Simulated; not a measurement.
# Charge state +2 of Cl_C in SiC (P6_3mc)

One charge state (+2) of a substitutional impurity in SiC (P6_3mc), run in a cell of 108 host atoms with 1 C taken out and 1 Cl put in.

Main program and level: unnamed code; plane-wave PAW DFT, r2SCAN; relaxation and single points of a defect supercell at fixed charge in a uniform background.

### 1. The structure

The cell holds 108 atoms: 54 Si, 53 C and 1 Cl. Its edges and angles: a = 9.236 Å, b = 9.236 Å, c = 15.108 Å, α = 90.0°, β = 90.0°, γ = 120.0°. It derives from SiC (space group P6_3mc). Nearest the centre at fractional (0.556, 0.444, 0.542): Cl59 at 0.00 Å, Si89 at 1.89 Å, Si53 at 1.89 Å, Si101 at 1.89 Å, Si51 at 1.89 Å, C23 at 3.08 Å, C47 at 3.08 Å, C11 at 3.08 Å. The cell carries charge +2.

The host's dielectric constants go in as inputs: (7.09, 7.09, 7.35) for the electrons alone, (10.43, 10.43, 10.95) with the ions, computed on the host (DFPT, PBEsol, on the r2SCAN cell), and a cell off the functional's own equilibrium shifts the ionic part.

The cell's shortest repeat is 9.2 Å.

The total moment is held at 1 μB.

### 2. Relaxing the atoms, r2SCAN

Random displacements of about 0.05 Å break the site symmetry at the start, so that the relaxation can reach a distorted minimum if there is one. Forces are taken at one point at (¼, ¼, ¼). The cell holds 2 electrons fewer than the neutral one, with a uniform background that keeps it neutral on the whole. The electron count is odd, so at least one spin is unpaired; this run locks the moment at 1 μB.

File qp2_M1.relax/input.yaml:

```yaml
crystal:
  lattice:
    - [3.07866498, 0.0, 0.0]
    - [-1.53933249, 2.66620208, 0.0]
    - [0.0, 0.0, 15.1078644]
  atoms:
    - { symbol: Si, position: [0.33333333, 0.66666667, 0.8329854] }
    - { symbol: Si, position: [0.66666667, 0.33333333, 0.3329854] }
    - { symbol: Si, position: [0.66666667, 0.33333333, 0.66650102] }
    - { symbol: Si, position: [0.33333333, 0.66666667, 0.16650102] }
    - { symbol: Si, position: [0.0, 0.0, 0.49972248] }
    - { symbol: Si, position: [0.0, 0.0, 0.99972248] }
    - { symbol: C, position: [0.0, 0.0, 0.87436694] }
    - { symbol: C, position: [0.0, 0.0, 0.37436694] }
    - { symbol: C, position: [0.33333333, 0.66666667, 0.70799668] }
    - { symbol: C, position: [0.66666667, 0.33333333, 0.20799668] }
    - { symbol: C, position: [0.66666667, 0.33333333, 0.54152848] }
    - { symbol: C, position: [0.33333333, 0.66666667, 0.04152848] }
  supercell: [3, 3, 1]
  defects: [{ substitution: { at: 58, symbol: Cl } }]
total_charge: 2
basis:
  ecutwfc: 500
  xc_grid: 2
hamiltonian:
  xc: r2scan
  pseudopotentials: { kind: paw, paw: { folder: soft_1 } }
kpoints:
  mp_grid: { grid: [1, 1, 1], shift: [0.25, 0.25, 0.25] }
magnetization:
  spin_polarized: true
  initial_magnetization: 1
  spin_locking: { lock_magnetization: hard }
scf:
  occupations: { method: fixed }
  max_iter: 60
output:
  forces: true
  charged_corrections:
    epsilon: [7.09, 7.09, 7.35]
    static_epsilon: [10.43, 10.43, 10.95]
relax:
  f_tol: 0.02
  max_steps: 80
  random_displacement: { amplitude: 0.05, seed: 1515 }
checkpoint:
  write: "../qp2_M1.relax.run"
  compress: false
  write_wavefunctions: true
  write_every: 100000
```

Run with:

```
> dft run input.yaml --threads 4 --pin off --max-ram 15073MiB --backend cpu --events-out ev --progress --plain --runs-dir out
```

Numbers of over 12 decimals in the logs are rounded to 6 here.

The program printed:

```text
[... repeated set-up lines and file paths are left out, and long positions are rounded to six places ...]
Warning: This run holds its total moment fixed (magnetization.spin_locking.lock_magnetization: hard) and mixes its density by anderson or broyden (scf.mixing.algorithm, typed or taken by auto). [...]
Engine: dft, x86_64-unknown-linux-gnu
Pseudopotentials: kind: paw
Pseudopotential: Si, paw, valence charge 4, recommended cutoff 500 eV (meta_gga), soft_1/Si.paw
Pseudopotential: C, paw, valence charge 4, recommended cutoff 500 eV (meta_gga), soft_1/C.paw
Pseudopotential: Cl, paw, valence charge 7, recommended cutoff 500 eV (meta_gga), soft_1/Cl.paw
Functional definition: r2SCAN
  parameter k0 = 0.174
  parameter k1 = 0.065
  parameter a1 = 4.9479
  exchange = r2scan_x(k0 = k0, k1 = k1, a1 = a1)
  correlation = r2scan_c
Crystal: 108 atoms, lattice volume = 1116.095 Å³
Basis set: ecut = 500 eV, 28399 PW (Γ), exchange–correlation on 144×144×240 points (8 copies of the dense FFT grid, shifted against one another)
Bands: 325, of which v1, the nominal top of the filled ones, is band 217 counted from 1 (216 counted from 0)
Symmetry: 1 space group operations
k-points: 1
Non-local potential: Si, projectors of the file, l = 0: 2, l = 1: 2, l = 2: 1
Non-local potential: C, projectors of the file, l = 0: 2, l = 1: 2, l = 2: 1
Non-local potential: Cl, projectors of the file, l = 0: 2, l = 1: 2, l = 2: 1
PAW form: soft (Blöchl's): semilocal exchange-correlation on the pseudo side does not see the compensation charge
PAW frozen core: Si, regenerated for the run's functional (the file was generated under x = pbe(κ = 0.804, μ = 0.219515), c = pbe(β = 0.066725))
PAW frozen core: C, regenerated for the run's functional (the file was generated under x = pbe(κ = 0.804, μ = 0.219515), c = pbe(β = 0.066725))
PAW frozen core: Cl, regenerated for the run's functional (the file was generated under x = pbe(κ = 0.804, μ = 0.219515), c = pbe(β = 0.066725))
PAW one-centre angular grid: Si, 302 points (default); XC on 160 Gauss nodes
PAW one-centre angular grid: C, 302 points (default); XC on 219 of its mesh's 2255 points in the sphere
PAW one-centre angular grid: Cl, 302 points (default); XC on 160 Gauss nodes
Initial density: superposition of atomic densities (chi_scale 0.1, normalization cell, long waves kept (reshape's long-wave potential 0.56 eV rms))
Starting moments: Σ|m| = 1 μB on 108 of 108 sites
Initial wavefunctions: pseudopotential atomic-orbital guess
Functional: x = r2scan, c = r2scan; τ floored in thin density (d = 2e-4 eV/Å³)
SCF iter   1: F=—  HF=-49066.513795 eV  |F-HF|=—  |Δ(HF+E_count)|=         —  Δρ=7.46e-2 (↑7.41e-2 ↓7.46e-2)  dr2=3.70e2  dr2_τ=7.64e0  dr2_m=6.97e-3  M=1.000 μB ∫|m|=1.002 μB  β_m=1.20  ethr=3.10e-3  ⟨swp⟩=5.0  Hψ=2216  notcnv=0  defer=208
preconditioner: auto → Resta (q_TF=auto, 2.330 Å⁻¹)  ε∞=3.8  [insulator: Δε(μ)=0.092 eV  Ē_g=13.799 eV  n_scr=244 (ndim 8)  ℏωp=23.1 eV  f_vac=0.000  ε∞_Penn≈3.8]
spin=Collinear: Resta preconditioning applied to the charge; magnetization (m = ρ↑ − ρ↓) channel mixes plain (no charge-response kernel on spin).
SCF iter   2: F=—  HF=-48995.065913 eV  |F-HF|=—  |Δ(HF+E_count)|=    7.14e1  Δρ=4.29e-2 (↑4.27e-2 ↓4.29e-2)  dr2=1.18e2  dr2_τ=4.40e-1  dr2_m=1.70e-2  M=1.000 μB ∫|m|=1.131 μB  β_m=1.20  ethr=3.10e-3  ⟨swp⟩=4.0  Hψ=1127  notcnv=0  defer=210  κ⁻¹=1.0e0(r=1)
SCF iter   3: F=—  HF=-48972.527401 eV  |F-HF|=—  |Δ(HF+E_count)|=    2.25e1  Δρ=1.64e-2 (↑1.64e-2 ↓1.62e-2)  dr2=8.45e0  dr2_τ=4.92e-2  dr2_m=2.95e-2  M=1.000 μB ∫|m|=1.501 μB  β_m=1.20  ethr=3.10e-3  ⟨swp⟩=7.0  Hψ=2713  notcnv=0  defer=214  κ⁻¹=6.2e-2(r=2)
SCF iter   4: F=—  HF=-48973.312785 eV  |F-HF|=—  |Δ(HF+E_count)|=   7.85e-1  Δρ=1.14e-2 (↑1.14e-2 ↓1.14e-2)  dr2=3.81e0  dr2_τ=1.72e-2  dr2_m=1.90e-3  M=1.000 μB ∫|m|=1.221 μB  β_m=1.20  ethr=1.95e-3  ⟨swp⟩=4.0  Hψ=691  notcnv=0  defer=212  κ⁻¹=3.9e-3(r=3)
SCF iter   5: F=—  HF=-48973.840215 eV  |F-HF|=—  |Δ(HF+E_count)|=   5.27e-1  Δρ=2.39e-3 (↑2.35e-3 ↓2.39e-3)  dr2=2.98e-1  dr2_τ=3.59e-3  dr2_m=7.86e-3  M=1.000 μB ∫|m|=1.215 μB  β_m=1.20  ethr=8.79e-4  ⟨swp⟩=4.5  Hψ=1134  notcnv=0  defer=211  κ⁻¹=5.5e-4(r=4)
SCF iter   6: F=—  HF=-48973.874475 eV  |F-HF|=—  |Δ(HF+E_count)|=   3.43e-2  Δρ=1.32e-3 (↑1.29e-3 ↓1.32e-3)  dr2=7.17e-2  dr2_τ=3.72e-4  dr2_m=3.28e-4  M=1.000 μB ∫|m|=1.161 μB  β_m=1.20  ethr=6.87e-5  ⟨swp⟩=4.5  Hψ=1002  notcnv=0  defer=213  κ⁻¹=2.3e-4(r=5)
SCF iter   7: F=—  HF=-48973.880645 eV  |F-HF|=—  |Δ(HF+E_count)|=   6.17e-3  Δρ=5.39e-4 (↑5.39e-4 ↓5.22e-4)  dr2=8.21e-3  dr2_τ=8.90e-5  dr2_m=1.84e-4  M=1.000 μB ∫|m|=1.169 μB  β_m=1.20  ethr=1.65e-5  ⟨swp⟩=5.5  Hψ=893  notcnv=0  defer=213  κ⁻¹=4.9e-5(r=6)
SCF iter   8: F=—  HF=-48973.882375 eV  |F-HF|=—  |Δ(HF+E_count)|=   1.73e-3  Δρ=3.32e-4 (↑3.32e-4 ↓3.30e-4)  dr2=2.65e-3  dr2_τ=2.11e-5  dr2_m=1.31e-5  M=1.000 μB ∫|m|=1.161 μB  β_m=1.20  ethr=1.90e-6  ⟨swp⟩=2.5  Hψ=1097  notcnv=0  defer=213  κ⁻¹=4.3e-6(r=7)
SCF iter   9: F=—  HF=-48973.883440 eV  |F-HF|=—  |Δ(HF+E_count)|=   1.07e-3  Δρ=1.19e-4 (↑1.15e-4 ↓1.19e-4)  dr2=4.50e-4  dr2_τ=3.36e-6  dr2_m=5.06e-6  M=1.000 μB ∫|m|=1.160 μB  β_m=1.20  ethr=6.12e-7  ⟨swp⟩=2.5  Hψ=884  notcnv=0  defer=213  κ⁻¹=9.3e-7(r=8)
SCF iter  10: F=—  HF=-48973.883613 eV  |F-HF|=—  |Δ(HF+E_count)|=   1.73e-4  Δρ=3.51e-5 (↑3.09e-5 ↓3.51e-5)  dr2=3.50e-5  dr2_τ=2.54e-7  dr2_m=1.69e-6  M=1.000 μB ∫|m|=1.159 μB  β_m=1.20  ethr=1.04e-7  ⟨swp⟩=2.5  Hψ=847  notcnv=0  defer=213  κ⁻¹=5.1e-7(r=8)
SCF iter  11: F=—  HF=-48973.883629 eV  |F-HF|=—  |Δ(HF+E_count)|=   1.59e-5  Δρ=1.71e-5 (↑1.69e-5 ↓1.71e-5)  dr2=1.00e-5  dr2_τ=5.15e-8  dr2_m=1.17e-7  M=1.000 μB ∫|m|=1.159 μB  β_m=1.20  ethr=2.31e-9  ⟨swp⟩=5.5  Hψ=1962  notcnv=0  κ⁻¹=1.3e-6(r=8)
SCF iter  12: F=-48973.883629 eV  HF=-48973.883629 eV  |F-HF|=6.17e-8  |Δ(HF+E_count)|=   1.08e-7  Δρ=8.71e-6 (↑8.24e-6 ↓8.71e-6)  dr2=2.37e-6  dr2_τ=1.38e-8  dr2_m=4.02e-8  M=1.000 μB ∫|m|=1.159 μB  ethr=2.31e-9  ⟨swp⟩=4.5  Hψ=1730  notcnv=0
SCF 1 converged in 12 iterations: F = -48973.883629 eV  dr2 = 2.37e-6
  greatest PAW one-centre occupation: 0.930 electrons in one spin orbital (limit 2), on the Cl atom at site 58 (counted from 0), in its partial waves of l = 0
relax step   1: F+E_penalty+E_count = -48973.88362875 eV  Δ(F+E_penalty+E_count) = +0.000e0 eV  max|allowed force component| = 1.157e1 eV/Å  Δτ_max = 0.0000 Å  (12 SCF iters, dr2 threshold 1.00e-5 eV, accepted)
[... the SCF cycles and remarks between the steps are left out from here to the last step ...]
relax step   2: F+E_penalty+E_count = -48981.43862872 eV  Δ(F+E_penalty+E_count) = -7.555e0 eV  max|allowed force component| = 4.524e0 eV/Å  Δτ_max = 0.1949 Å  (8 SCF iters, dr2 threshold 1.00e-4 eV, accepted)
relax step   3: F+E_penalty+E_count = -48984.54472123 eV  Δ(F+E_penalty+E_count) = -3.106e0 eV  max|allowed force component| = 1.705e0 eV/Å  Δτ_max = 0.1913 Å  (8 SCF iters, dr2 threshold 1.00e-4 eV, accepted)
relax step   4: F+E_penalty+E_count = -48984.74041159 eV  Δ(F+E_penalty+E_count) = -1.957e-1 eV  max|allowed force component| = 1.086e0 eV/Å  Δτ_max = 0.1599 Å  (8 SCF iters, dr2 threshold 1.00e-4 eV, accepted)
relax step   5: F+E_penalty+E_count = -48984.88283195 eV  Δ(F+E_penalty+E_count) = -1.424e-1 eV  max|allowed force component| = 1.145e-1 eV/Å  Δτ_max = 0.0679 Å  (6 SCF iters, dr2 threshold 1.00e-4 eV, accepted)
relax step   6: F+E_penalty+E_count = -48984.88440072 eV  Δ(F+E_penalty+E_count) = -1.569e-3 eV  max|allowed force component| = 5.726e-2 eV/Å  Δτ_max = 0.0055 Å  (7 SCF iters, dr2 threshold 8.19e-7 eV, accepted)
relax step   7: F+E_penalty+E_count = -48984.88474348 eV  Δ(F+E_penalty+E_count) = -3.428e-4 eV  max|allowed force component| = 4.130e-2 eV/Å  Δτ_max = 0.0111 Å  (9 SCF iters, accepted)
relax step   8: F+E_penalty+E_count = -48984.88501930 eV  Δ(F+E_penalty+E_count) = -2.758e-4 eV  max|allowed force component| = 1.071e-2 eV/Å  Δτ_max = 0.0054 Å  (6 SCF iters, dr2 threshold 4.27e-7 eV, accepted)
iter 1 solved again at ethr=1.97e-11 eV; its pass at ethr=3.10e-3 eV (dr2=8.54e-8 eV) is discarded
SCF iter   1: F=—  HF=-48984.885019 eV  |F-HF|=—  |Δ(HF+E_count)|=         —  Δρ=1.52e-6 (↑1.52e-6 ↓1.43e-6)  dr2=8.54e-8  dr2_τ=3.46e-10  dr2_m=1.31e-9  M=1.000 μB ∫|m|=1.212 μB  β_m=1.20  ethr=1.97e-11  ⟨swp⟩=1.0  Hψ=1464  notcnv=0  defer=207
SCF iter   2: F=-48984.885019 eV  HF=-48984.885019 eV  |F-HF|=4.38e-9  |Δ(HF+E_count)|=   1.55e-8  Δρ=1.11e-6 (↑1.11e-6 ↓1.07e-6)  dr2=4.83e-8  dr2_τ=1.85e-10  dr2_m=1.70e-10  M=1.000 μB ∫|m|=1.212 μB  ethr=1.97e-11  ⟨swp⟩=2.0  Hψ=1738  notcnv=0
SCF 9 converged in 2 iterations: F = -48984.885019 eV  dr2 = 4.83e-8
relax step   9: F+E_penalty+E_count = -48984.88501931 eV  Δ(F+E_penalty+E_count) = -1.583e-8 eV  max|allowed force component| = 1.079e-2 eV/Å  Δτ_max = 0.0000 Å  (2 SCF iters, accepted)
NSCF: frozen V_eff on 1 k-points
the band table was solved once a step of the walk had ended and its energy, with any forces and stress, was formed, with the checks that follow a solve (3466 applications of the Hamiltonian). They found nothing against the state; [...]
iter 1 solved again at ethr=1.11e-11 eV; its pass at ethr=3.10e-3 eV (dr2=4.82e-8 eV) is discarded
SCF iter   1: F=—  HF=-48984.885019 eV  |F-HF|=—  |Δ(HF+E_count)|=         —  Δρ=1.11e-6 (↑1.11e-6 ↓1.07e-6)  dr2=4.82e-8  dr2_τ=1.85e-10  dr2_m=1.72e-10  M=1.000 μB ∫|m|=1.212 μB  β_m=1.20  ethr=1.11e-11  ⟨swp⟩=1.0  Hψ=1806  notcnv=0
SCF iter   2: F=-48984.885019 eV  HF=-48984.885019 eV  |F-HF|=5.46e-9  |Δ(HF+E_count)|=   6.71e-9  Δρ=8.38e-7 (↑8.38e-7 ↓8.22e-7)  dr2=2.68e-8  dr2_τ=1.07e-10  dr2_m=2.16e-11  M=1.000 μB ∫|m|=1.212 μB  ethr=1.11e-11  ⟨swp⟩=2.5  Hψ=1092  notcnv=0
SCF 10 converged in 2 iterations: F = -48984.885019 eV  dr2 = 2.68e-8
NSCF: frozen V_eff on 1 k-points
the band table was solved once a step of the walk had ended and its energy, with any forces and stress, was formed, with the checks that follow a solve (2124 applications of the Hamiltonian). They found nothing against the state; [...]
SCF converged after 2 iterations
Stability not checked: this state was not tested for a lower state beside it, because the mixer in use, unlike msr1, does not test its closes by its own steps (another_mixer; see scf.mixing.algorithm and scf.lower_state_search)
Magnetization: 1.0000 μB (217.0000 up, 216.0000 down)
Absolute magnetization: 1.2156 μB (∫|ρ↑−ρ↓|, with the PAW one-centre terms)
Spin contamination: 0.0051 ħ² per cell (⟨S²⟩ above its minimum at these occupations)
Per-site moments (μB) at R_I (Å): [(0.000730964, 0.773792), (0.00226163, 0.766991), (0.00354034, 0.771526), [... 105 left out ...]
Free energy (F): -48984.885019 eV
Harris-Foulkes:  -48984.885019 eV  (|F-HF|=5.46e-9)
Internal energy: -48984.885019 eV  (E = F + TS)
E sigma→0 (E₀):  -48984.885019 eV
Fermi energy:    11.344606 (↑ 11.344606, ↓ 9.259385) eV
--- Per-component energies (eV) ---
  E_band       = 1376.514375
  E_kinetic    = 7261.158876
  E_local      = -5178.051890  (includes V_loc(G=0)·N_el)
  E_nonlocal   = 2384.900983
  E_hartree    = 1757.288270
  E_xc         = -5520.485017
  E_vxc        = -6405.896617  (∫ρ·V_xc dr)
  E_paw        = -34039.068756  (= ΣΔE_a)
  E_vpaw       = -498.391329  (= ΣTr[D̂ρ^β])
  E_aug_tail   = 0.000817  (compensation charges beyond the density's cutoff)
  E_vtau       = 298.217021  (kinetic-family band-sum trace: ∫τ·v_τ [+ j·A + Jᵃ·Aᵃ] dr)
  E_ewald      = -15645.051493
  E_core_change = -5.576810  (= ΣΔE_core)
  E_smearing   = -0.000000  (= −TS)
  E_closure    = -0.000000  (closes the sum)
  E_deformation_potential = 36.337092  (in the stress; not in F)
  Σ components = -48984.885019   (vs F -48984.885019, Δ=0.00e0)
--- Forces (eV/Å), atoms counted from 1 ---
  atom   1  Si     0.00069282     0.00017397     0.00008147
  atom   2  Si     0.00092213    -0.00058872    -0.00154698
  [... 8 atoms left out ...]
  atom  11  C     -0.00438369     0.00300422    -0.00504442
  [... 11 atoms left out ...]
  atom  23  C      0.00576701    -0.00036201    -0.00034582
  [... 23 atoms left out ...]
  atom  47  C      0.00150656    -0.00766270     0.00448238
  [... 3 atoms left out ...]
  atom  51  Si    -0.00341957     0.00112449     0.01057772
  [... 1 atom left out ...]
  atom  53  Si     0.00520829     0.00711305     0.00577191
  [... 5 atoms left out ...]
  atom  59  Cl     0.00104246    -0.00320172    -0.00433222
  [... 11 atoms left out ...]
  atom  71  C      0.00032160    -0.00728121     0.00234127
  [... 17 atoms left out ...]
  atom  89  Si    -0.00430479     0.00167604    -0.00189870
  [... 11 atoms left out ...]
  atom 101  Si    -0.00300260    -0.00012267     0.00342712
  [... 5 atoms left out ...]
  atom 107  C     -0.00402005     0.00203517    -0.00339410
  [... 1 atom left out ...]
  max |Σ_I F_I| component: 2.66e-2 eV/Å
--- Charged-cell corrections in eV (Makov–Payne, q = +2.000 e, ε = [10.430, 10.430, 10.950]) ---
  F (periodic)     = -48984.885019  (uncorrected; the corrections below are reported, never added to it)
  E_corr1          = +0.666091  (monopole, q²α_M/2ε̄L, of the cell on which ε is isotropic)
  F Makov-Payne    = -48984.218928  (F + E_corr1; no measured alignment; for a localised charge, not one spread in a band: unchecked)
  no potential alignment in this run, which stands beside a crystal: run the host's input off dft write-host-input, and read the two finished runs by dft place-levels (neither reads a slab, a wire or a sheet, whose cell leaves a vacuum)
--- Band table (eV) ---
  k-point 0 ↑: bands = ["-10.2885", "-6.4228", "-6.0704", "-5.9974", [... 317 left out ...] "18.1718", "18.2142", "18.2484", "18.2809"]
  k-point 0 ↓: bands = ["-10.2547", "-6.3905", "-6.0502", "-5.9748", [... 317 left out ...] "18.1889", "18.2294", "18.2664", "18.2966"]
--- Relaxed structure (9 steps of the walk, 9 accepted, 0 SCFs on fresh bases) ---
  F+E_penalty+E_count = -48984.88501931 eV   max|allowed force component| = 1.079e-2 eV/Å
  atoms:
    - { symbol: Si, position: [0.111096, 0.220932, 0.834163] }
    - { symbol: Si, position: [0.220070, 0.108568, 0.329963] }
    [... 8 atoms left out ...]
    - { symbol: C, position: [0.220748, 0.107295, 0.542923] }
    [... 11 atoms left out ...]
    - { symbol: C, position: [0.220971, 0.445707, 0.542584] }
    [... 23 atoms left out ...]
    - { symbol: C, position: [0.553512, 0.109115, 0.542168] }
    [... 3 atoms left out ...]
    - { symbol: Si, position: [0.555996, 0.443629, 0.697391] }
    [... 1 atom left out ...]
    - { symbol: Si, position: [0.284068, 0.308408, 0.490253] }
    [... 5 atoms left out ...]
    - { symbol: Cl, position: [0.553727, 0.445552, 0.542636] }
    [... 11 atoms left out ...]
    - { symbol: C, position: [0.553955, 0.778601, 0.542520] }
    [... 17 atoms left out ...]
    - { symbol: Si, position: [0.687113, 0.312325, 0.491262] }
    [... 11 atoms left out ...]
    - { symbol: Si, position: [0.690809, 0.714735, 0.490398] }
    [... 5 atoms left out ...]
    - { symbol: C, position: [0.892198, 0.778785, 0.542931] }
    [... 1 atom left out ...]
```

Run time: 3.9 min. Hardware: 4 threads of Intel Xeon 6975P-C (Granite Rapids), shared host; peak memory 5.4 GiB; 15 min of CPU time.

Step by step:

```
step  energy less that of the first step (eV)  largest force component (eV/Å)
   1                                   0.0000                         11.5702
   2                                  -7.5550                          4.5238
   3                                 -10.6611                          1.7048
   4                                 -10.8568                          1.0861
   5                                 -10.9992                          0.1145
   6                                 -11.0008                          0.0573
   7                                 -11.0011                          0.0413
   8                                 -11.0014                          0.0107
   9                                 -11.0014                          0.0108
```

The atoms that moved most (Å, from the sites as typed, ahead of the random displacement, the mean shift of all atoms taken out):

```
 atom      dx      dy      dz  length
 Si51   0.008  -0.004   0.464   0.464
 Si53  -0.340  -0.197  -0.146   0.419
Si101   0.001   0.387  -0.144   0.413
 Si89   0.286  -0.165  -0.131   0.355
 Si37   0.007  -0.023   0.060   0.065
 Si85   0.023   0.005   0.060   0.064
 Si49  -0.005   0.003   0.059   0.059
 Si14  -0.028   0.017  -0.044   0.055
```

The largest force component ends at 0.0108 eV/Å, within the tolerance of 0.02 eV/Å. The energy fell by 11.00 eV, counted from the randomly displaced start.

Neighbours of Cl59 at the end:

```
 atom  distance (Å)
 Si89         2.269
Si101         2.293
 Si53         2.298
 Si51         2.338
  C23         3.074
  C71         3.075
  C57         3.091
  C11         3.100
 C107         3.102
  C47         3.106
  C95         3.107
  C45         3.121
  C93         3.123
  C56         3.135
 C104         3.135
  C92         3.136
```

[end of part 1 of 2]

[Logs are printed without paths, hosts, clocks, repeated set-up lines and the standing remarks that a program may print on its own settings, such as how far it seeks lower states.]

[Hosts, paths, dates, database ids (printed as entryN), source tags and the programs' standing remarks are cut or masked in the printed files.]

[A defect's name tells the site on which it was built; relaxed atoms can leave that site.]

[For some hosts the program warned that the k-mesh of the response run may be too coarse for force constants and the static dielectric constant; such warnings are not shown here.]
